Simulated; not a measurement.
In doubt: masses and optical values from hybrid runs of this build are listed as unsure (in some of the runs), which bears on the screening that GW takes from such a start.

The crystal is CaZrS3 (Pnma).

The structure is orthorhombic, space group Pnma (No. 62). The conventional cell has a = 7.082 Å, b = 9.662 Å, c = 6.588 Å, α = 90.00°, β = 90.00°, γ = 90.00°. Ca has 8 S at 2.83 to 3.42 Å nearest. Zr has 6 S at 2.56 to 2.58 Å nearest. Nearest to S lie 2 Zr at 2.56 to 2.58 Å and 3 Ca at 2.87 to 3.42 Å. Nearest to S lie 2 Zr at 2.56 Å and 2 Ca at 2.83 to 2.84 Å. Farther neighbours and most contacts between anions are not listed.

```
Ca Zr S
1.0
     7.08233    0.00000    0.00000
     0.00000    9.66205    0.00000
     0.00000    0.00000    6.58770
Ca Zr S
4 4 12
Direct
  0.09278 0.25000 0.03339
  0.40722 0.75000 0.53339
  0.59278 0.25000 0.46661
  0.90722 0.75000 0.96661
  0.00000 0.00000 0.50000
  0.50000 0.00000 0.00000
  0.50000 0.50000 0.00000
  0.00000 0.50000 0.50000
  0.19057 0.56411 0.81661
  0.30943 0.43589 0.31661
  0.69057 0.93589 0.68339
  0.80943 0.06411 0.18338
  0.80943 0.43589 0.18338
  0.69057 0.56411 0.68339
  0.30943 0.06411 0.31661
  0.19057 0.93589 0.81661
  0.96551 0.25000 0.62542
  0.53449 0.75000 0.12542
  0.46551 0.25000 0.87458
  0.03449 0.75000 0.37458
```

The cell and positions are those that the Materials Project relaxed with its own functionals (PBE, PBE+U or r2SCAN), kept fixed. PAW set soft_2, made with PBE.

Gaps computed with an electronic-structure code without a self-energy: HSE06 2.02 eV and PBE0 2.69 eV.

Q: What gap should G0W0 on HSE06 give (2×2×2 mesh, 406 empty bands, screening to 54 eV, default PAW files)?

About 2.27 eV: on its mesh the run moves the gap from 2.02 eV by +0.26 eV. Among the scalar-relativistic levels given, HSE06 is nearest (−0.25 eV). Bands and cutoff are finite, so the gap is not at the basis limit. The miss can reach some tenths of an eV and take either sign; the mesh is an error of its own. The 2×2×2 mesh is coarse for this cell (its supercell is 13 Å along the shortest edge). The RPA ε∞ on it, from the HSE06 start, is 6.91, 7.05 and 7.89; such meshes misread the long-range screening, most where the gap is narrow. The many-body steps are scalar-relativistic: spin-orbit coupling is not in them.

Run times and hardware (CaZrS3, 20 atoms, k-mesh 2×2×2, cutoff 420 eV), all on 1 × NVIDIA GB200 (shared by up to 2 runs) with 24 threads of Arm Neoverse V2, shared host:

| run | level | empty bands | screening cutoff | frequencies | wall time |
| --- | --- | --- | --- | --- | --- |
| SCF and bands | HSE06 | – | – | – | 11 s |
| G0W0 | HSE06 | 406 | 54 eV | contour deformation | 32 s |
| SCF and bands | PBE0 | – | – | – | 11 s |

[Paths, hosts, dates, memory and timing lines, banners, echoed tables and standing remarks are left out of the program output.]

[Logs are printed without paths, hosts, clocks, repeated set-up lines and the standing remarks that a program may print on its own settings, such as how far it seeks lower states.]

[Runs of the session that timed out or met a known fault of the program may be left out.]

[Cells called generated may have been cut or substituted from an entry of the Crystallography Open Database or the Materials Project.]

[Hosts, paths, dates, database ids (printed as entryN), source tags and the programs' standing remarks are cut or masked in the printed files.]
